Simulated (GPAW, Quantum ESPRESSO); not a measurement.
# Core-hole calculation of the Zn K edge in ZnO (zincite, P6_3mc), part 2 of 6

Do two independent programs agree on the Zn K edge of ZnO (zincite, P6_3mc)? The same cell and functional are run with XSpectra and with GPAW.

Quantum ESPRESSO 7.5 and GPAW 26.7.0; core-hole supercells, plane-wave PAW PBE.

So far. Step 3 (Spectrum without a core hole, Zn atom 1 (Quantum …): Main maxima below 30 eV (height): 12.8 eV (2.09), 22.2 eV (1.43) and 25.3 eV (1.43). A K edge sees empty p states on the absorber. Step 4 (Supercell without a hole, the energy reference (Quantum …): The time allowed ran out, so this step gives no result.

## Step 5: The atom with a core hole (Quantum ESPRESSO)

Level of this step: all-electron atom with a core hole and its PAW potential, PBE, scalar-relativistic (Quantum ESPRESSO).

The final state has one core electron fewer, so a PAW data set is made for an atom with that hole.

Contents of Zn.pbe-dn-kjpaw-1sch.ld1.in:

```
&input
   title='Zn', zed=30., rel=1, iswitch=3, dft='PBE',
   config='1s1 2s2 2p6 3s2 3p6 4s2 4p1 3d10'
/
&inputp
   file_pseudopw='Zn.pbe-dn-kjpaw-1sch.UPF', author='',
   lpaw=.true.,
   pseudotype=3,
   lloc=-1,
   rcloc=1.9,
   which_augfun='PSQ',
   rmatch_augfun_nc=.true.,
   nlcc=.true.,
   new_core_ps=.true.,
   rcore=1.0,
   tm=.true.,
   zval=13,
   lgipaw_reconstruction=.true., use_paw_as_gipaw=.true.
/
6
4S  1  0  2.00  0.00  1.08  2.20  0.0
4S  1  0  0.00  6.10  1.08  2.20  0.0
4P  2  1  1.00  0.00  1.08  2.20  0.0
4P  2  1  0.00  6.30  1.08  2.20  0.0
3D  3  2  10.00  0.00  1.08  1.70  0.0
3D  3  2  0.00  -0.80  1.08  1.70  0.0
```

Launch:

```sh
ld1.x < Zn.pbe-dn-kjpaw-1sch.ld1.in > Zn.pbe-dn-kjpaw-1sch.ld1.out
```

Log:

```text
     [... banner and references ...]
PAW data will be used for GIPAW calculation
     --------------------------- All-electron run ----------------------------

     Zn
     scalar relativistic calculation

     atomic number is 30.00
     dft =PBE   lsd =0 sic =0 latt =0  beta=0.20 tr2=1.0E-14
     Exchange-correlation= PBE
                           (   1   4   3   4   0   0   0)
     mesh =1201 r(mesh) =  99.36527 a.u. xmin = -7.00 dx = 0.01250
     1 Ry =  13.60569312 eV, c = 137.03599908

     n l     nl                  e(Ry)          e(Ha)          e(eV)
     1 0     1S 1( 1.00)      -725.9322      -362.9661     -9876.8112
     2 0     2S 1( 2.00)       -90.7856       -45.3928     -1235.2011
     2 1     2P 1( 6.00)       -80.5606       -40.2803     -1096.0828
[...]
3 2     3D 1(10.00)        -1.4367        -0.7184       -19.5474

     final scf error:  3.3E-15 reached in  24 iterations

     Etot =   -2879.255214 Ry,   -1439.627607 Ha,  -39174.262870 eV

     Ekin =    2917.422695 Ry,    1458.711348 Ha,   39693.557899 eV
     Encl =   -7116.929438 Ry,   -3558.464719 Ha,  -96830.757914 eV
     Eh   =    1445.886972 Ry,     722.943486 Ha,   19672.294438 eV
     Exc  =    -125.635444 Ry,     -62.817722 Ha,   -1709.357292 eV

     normalization and overlap integrals

     s(1S/1S) =  1.000000  <r> =   0.0498  <r2> =    0.0033  r(max) =   0.0325
     s(1S/2S) = -0.004489
     s(1S/3S) = -0.001676
     s(1S/4S) = -0.000436
     s(2S/2S) =  1.000000  <r> =   0.2207  <r2> =    0.0575  r(max) =   0.1848
[...]
s(2P/2P) =  1.000000  <r> =   0.1913  <r2> =    0.0448  r(max) =   0.1475
     s(2P/3P) = -0.000806
     s(2P/4P) = -0.000140
     s(3S/3S) =  1.000000  <r> =   0.6600  <r2> =    0.5030  r(max) =   0.5691
[...]
Encl =   -7116.929438 Ry,   -3558.464719 Ha,  -96830.757914 eV
     Eh   =    1445.886972 Ry,     722.943486 Ha,   19672.294438 eV
     Exc  =    -125.635444 Ry,     -62.817722 Ha,   -1709.357292 eV

     normalization and overlap integrals

[...]
s(2S/4S) = -0.000253
     s(2P/2P) =  1.000000  <r> =   0.1913  <r2> =    0.0448  r(max) =   0.1475
     s(2P/3P) = -0.000806
     s(2P/4P) = -0.000140
     s(3S/3S) =  1.000000  <r> =   0.6600  <r2> =    0.5030  r(max) =   0.5691
     s(3S/4S) = -0.000149
     s(3P/3P) =  1.000000  <r> =   0.6807  <r2> =    0.5466  r(max) =   0.5691
     s(3P/4P) = -0.000088
     s(4S/4S) =  1.000000  <r> =   2.3737  <r2> =    6.5601  r(max) =   1.9132
     s(4P/4P) =  1.000000  <r> =   3.4137  <r2> =   14.1146  r(max) =   2.5505
     s(3D/3D) =  1.000000  <r> =   0.8069  <r2> =    0.8543  r(max) =   0.5346

     ------------------------ End of All-electron run ------------------------

     ---------------------- Testing the pseudopotential ----------------------

     Zn
     scalar relativistic calculation

     atomic number is 30.00   valence charge is 13.00
     dft = SLA  PW   PBX  PBC   lsd =0 sic =0 latt =0  beta=0.20 tr2=1.0E-14
     mesh =1201 r(mesh) =  99.36527 xmin = -7.00 dx = 0.01250

     n l     nl             e AE (Ry)        e PS (Ry)    De AE-PS (Ry)
     1 0     4S   1( 2.00)       -0.64329       -0.64329        0.00000
     2 1     4P   1( 1.00)       -0.19259       -0.19259        0.00000
     3 2     3D   1(10.00)       -1.43671       -1.43671        0.00000

     eps = 1.5E-18  iter =  4

     Etot =   -2879.255214 Ry,   -1439.627607 Ha,  -39174.262870 eV
     Etotps =  -252.820603 Ry,    -126.410302 Ha,   -3439.799540 eV

     Ekin =     270.130774 Ry,     135.065387 Ha,    3675.316414 eV
     Encl =    -543.072709 Ry,    -271.536354 Ha,   -7388.880621 eV
     Ehrt =     145.756771 Ry,      72.878385 Ha,    1983.121891 eV
     Ecxc =    -125.635439 Ry,     -62.817719 Ha,   -1709.357225 eV
     (Ecc =     -19.782576 Ry,      -9.891288 Ha,    -269.155657 eV)

     ---------------------- End of pseudopotential test ----------------------
```

The job ended after 0.76 s (1 MPI rank of Arm Neoverse V1, shared host; peak memory 0.13 GiB).

Removing the core electron and adding it to the valence shell costs the free atom 9695.0 eV.

## Step 6: Supercell with FCH, Zn atom 1 (Quantum ESPRESSO)

The holes are 7.7 Å apart. The excited electron is left out and a uniform background balances the charge.

Contents of scf.in:

```
&control
   calculation='scf', prefix='x', pseudo_dir='../pp', outdir='tmp', tprnfor=.true.
/
&system
   ibrav=0, nat=32, ntyp=3, nbnd=148
   ecutwfc=62, ecutrho=400
   occupations='fixed'
   tot_charge=1
/
&electrons
   conv_thr=3.2e-07, electron_maxstep=120
   mixing_beta=0.5
/
ATOMIC_SPECIES
Zn0 1.0 Zn.pbe-dn-kjpaw-1sch.UPF
Zn 1.0 Zn.pbe-dn-kjpaw.UPF
O 1.0 O.pbe-n-kjpaw.UPF
CELL_PARAMETERS angstrom
  -4.87396200 2.81398327 5.20570900
  4.87396200 -2.81398327 5.20570900
  3.24930800 5.62796655 5.20570900
ATOMIC_POSITIONS crystal
Zn0  0.79166667 0.95833333 0.25000000
Zn   0.29166667 0.45833333 0.25000000
Zn   0.41666667 0.08333333 0.50000000
Zn   0.91666667 0.58333333 0.50000000
Zn   0.04166667 0.20833333 0.75000000
Zn   0.54166667 0.70833333 0.75000000
Zn   0.66666667 0.33333333 0.00000000
Zn   0.16666667 0.83333333 0.00000000
Zn   0.20833333 0.04166667 0.25000000
Zn   0.70833333 0.54166667 0.25000000
Zn   0.83333333 0.16666667 0.50000000
Zn   0.33333333 0.66666667 0.50000000
Zn   0.45833333 0.29166667 0.75000000
Zn   0.95833333 0.79166667 0.75000000
Zn   0.08333333 0.41666667 0.00000000
Zn   0.58333333 0.91666667 0.00000000
O    0.39783833 0.23117167 0.25000000
O    0.89783833 0.73117167 0.25000000
O    0.02283833 0.35617167 0.50000000
O    0.52283833 0.85617167 0.50000000
O    0.64783833 0.48117167 0.75000000
O    0.14783833 0.98117167 0.75000000
O    0.27283833 0.60617167 0.00000000
O    0.77283833 0.10617167 0.00000000
O    0.98117167 0.14783833 0.25000000
O    0.48117167 0.64783833 0.25000000
O    0.60617167 0.27283833 0.50000000
O    0.10617167 0.77283833 0.50000000
O    0.23117167 0.39783833 0.75000000
O    0.73117167 0.89783833 0.75000000
O    0.85617167 0.52283833 0.00000000
O    0.35617167 0.02283833 0.00000000
K_POINTS automatic
3 3 3 0 0 0
```

Launch:

```sh
OMP_NUM_THREADS=1 mpirun --oversubscribe --bind-to none -np 4 pw.x -nk 4 -in scf.in > scf.out
```

Log:

```text
     [... banner and references ...]
[banner, memory and clock lines left out]
using ibrav=0 with symmetry is DISCOURAGED, use correct ibrav instead

     G-vector sticks info

     bravais-lattice index     =            0
     lattice parameter (alat)  =      14.4874  a.u.
     unit-cell volume          =    2569.6789 (a.u.)^3
     number of atoms/cell      =           32
     number of atomic types    =            3
     number of electrons       =       288.00
     number of Kohn-Sham states=          148
     kinetic-energy cutoff     =      62.0000  Ry
     charge density cutoff     =     400.0000  Ry
     scf convergence threshold =      3.2E-07
     mixing beta               =       0.5000
     number of iterations used =            8  plain     mixing
     Exchange-correlation= SLA  PW   PBX  PBC
                           (   1   4   3   4   0   0   0)

     celldm(1)=  14.487362  celldm(2)=   0.000000  celldm(3)=   0.000000
     celldm(4)=   0.000000  celldm(5)=   0.000000  celldm(6)=   0.000000

     crystal axes: (cart. coord. in units of alat)
               a(1) = (  -0.635758   0.367055   0.679031 )
               a(2) = (   0.635758  -0.367055   0.679031 )
               a(3) = (   0.423839   0.734110   0.679031 )

     reciprocal axes: (cart. coord. in units 2 pi/alat)
               b(1) = ( -0.884771 -0.170274  0.736344 )
               b(2) = (  0.294924 -0.851371  0.736344 )
               b(3) = (  0.589847  1.021645  0.000000 )

     PseudoPot. #1 for Zn:     Pseudo is Projector augmented-wave + core cor, Zval = 13.0

     PseudoPot. #2 for Zn:     Pseudo is Projector augmented-wave + core cor, Zval = 12.0

     ../pp/O.pbe-n-kjpaw.UPF
[...]
total energy              =   -4577.26302763 Ry
     estimated scf accuracy    <       0.00000414 Ry

     iteration # 14     ecut=    62.00 Ry     beta= 0.50
     Davidson diagonalization with overlap
     ethr =  1.44E-09,  avg # of iterations =  4.6

     End of self-consistent calculation

          k = 0.0000 0.0000 0.0000 ( 21169 PWs)   bands (ev):

   -11.1713 -10.8644 -10.8622 -10.8528 -10.2978  -9.9206  -9.9079  -9.8993
    -9.8910  -9.8866  -9.8847  -9.8819  -9.8709  -9.7227  -9.7160  -9.7156
    -7.1521  -7.1521  -7.0361  -7.0360  -7.0292   0.4316   1.2124   1.2540
[...]
6.0253   6.0413   6.1494   6.1566   6.1977   6.2046   6.2131   6.2194
     6.2381   6.2474   6.5275   6.5609   6.5660   7.2769   7.3470   7.3487
     8.0005  11.5123  12.4018  12.5280

     [... bands of 9 further k-points ...]

     highest occupied, lowest unoccupied level (ev):     7.3487    8.0005

!    total energy              =   -4577.26302919 Ry
     total all-electron energy =    -59171.203149 Ry
     estimated scf accuracy    <       0.00000009 Ry

     The total energy is the sum of the following terms:
     one-electron contribution =   -1231.22279689 Ry
     hartree contribution      =     949.03609243 Ry
     xc contribution           =    -878.20189190 Ry
     ewald contribution        =   -1756.03874260 Ry
     one-center paw contrib.   =   -1660.83569023 Ry

     convergence has been achieved in  14 iterations

     Forces acting on atoms (cartesian axes, Ry/au):

     atom    1 type  1   force =     0.00001735   -0.00001002   -0.00170537
     atom    2 type  2   force =    -0.00110323    0.00063695   -0.00043915
     atom    3 type  2   force =     0.02021998   -0.00908771    0.00361177
[...]
atom   31 type  3   force =    -0.00100036    0.00660923    0.00277926
     atom   32 type  3   force =     0.00275251    0.00263243    0.00271860

     Total force =     0.160072     Total SCF correction =     0.000367

     XML data file, charge density, pseudopotentials, collected wavefunctions
```

Wall time 16 min (4 MPI ranks); peak memory 0.87 GiB.

Energy with the hole: -805065.232 eV, cores included.

[end of part 2 of 6]

[Banner, clock and machine lines of the logs are left out without a mark of their own.]

[Logs are printed without paths, hosts, clocks, repeated set-up lines and the standing remarks that a program may print on its own settings, such as how far it seeks lower states.]

[Hosts, paths, dates, database ids (printed as entryN), source tags and the programs' standing remarks are cut or masked in the printed files.]

[Lists of maxima count a maximum above −3 eV only where it reaches 4 % of the highest in the window and stands out from its surroundings by 2 % of it (1.5 % where it reaches 55 %); shoulders and weaker maxima are passed over, and of the rest the first, up to two pre-edge ones and the few strongest are named.]
